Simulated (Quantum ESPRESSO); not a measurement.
## HfO2: pressure against volume, fitted and tested on a withheld row

System: HfO2, 1 Hf and 2 O in the cell, space group Fm-3m. From the study “HfO2 (Fm-3m): pressure coefficients of the zone-centre modes”.

Method: DFT LDA, scalar-relativistic, plane waves, PseudoDojo norm-conserving pseudopotentials (Quantum ESPRESSO 7.5). Settings shared by all rows: cutoff 92 Ry, 8×8×8 k-mesh, fixed occupations, SCF threshold 1.00e-12 Ry.

Each row is one run; the cell is scaled evenly and the fractional positions agree within 0.0002.

Computed values, one withheld (times on 4 MPI ranks of Arm Neoverse V1, shared host):

```csv
volume (Å³/atom),pressure (GPa),time
9.5852,19.99,15 s
9.6903,16.00,17 s
9.8015,12.00,13 s
9.9194,8.00,17 s
10.045,4.00,16 s
10.179,0.00,19 s
10.324,?,19 s
```

Fit the rows given and predict the pressure at volume = 10.324 Å³/atom.

**Law.** The bulk modulus is B = −dP/d ln V, and it changes with volume, so the pressure is fitted as a parabola in u = ln(V/9.9194). In symbols, P = c0 + c1 u + c2 u², with pressure in GPa.

**Fit.** Least squares on 6 rows gives c0 = 7.9998, c1 = -326.825 and c2 = 669.637.

```csv
volume (Å³/atom),u,computed,fit,computed − fit
9.5852,-0.034272,19.99,19.987,0.003
9.6903,-0.023367,16.00,16.002,-0.002
9.8015,-0.011957,12.00,12.003,-0.003
9.9194,0,8.00,8.000,0.000
10.045,0.012583,4.00,3.994,0.006
10.179,0.025834,0.00,0.003,-0.003
```

At V = 9.9194, where u = 0, the slope gives B = −dP/d ln V = 327 GPa. The fit crosses zero pressure at u = 0.0258, V = 10.18 Å³/atom.

**Prediction.** At volume = 10.324 Å³/atom, u = 0.039979, so the law predicts -3.996 GPa. The computed value is -4.00 GPa, within one unit of its last digit of the prediction. The row lies beyond the fitted rows, so this is an extrapolation. The miss is of the size of the rounding of the printed values.

[Host names and launcher messages were left out of these logs when they were recorded.]

[Logs are printed without paths, hosts, clocks, repeated set-up lines and the standing remarks that a program may print on its own settings, such as how far it seeks lower states.]

[Hosts, paths, dates, database ids (printed as entryN), source tags and the programs' standing remarks are cut or masked in the printed files.]
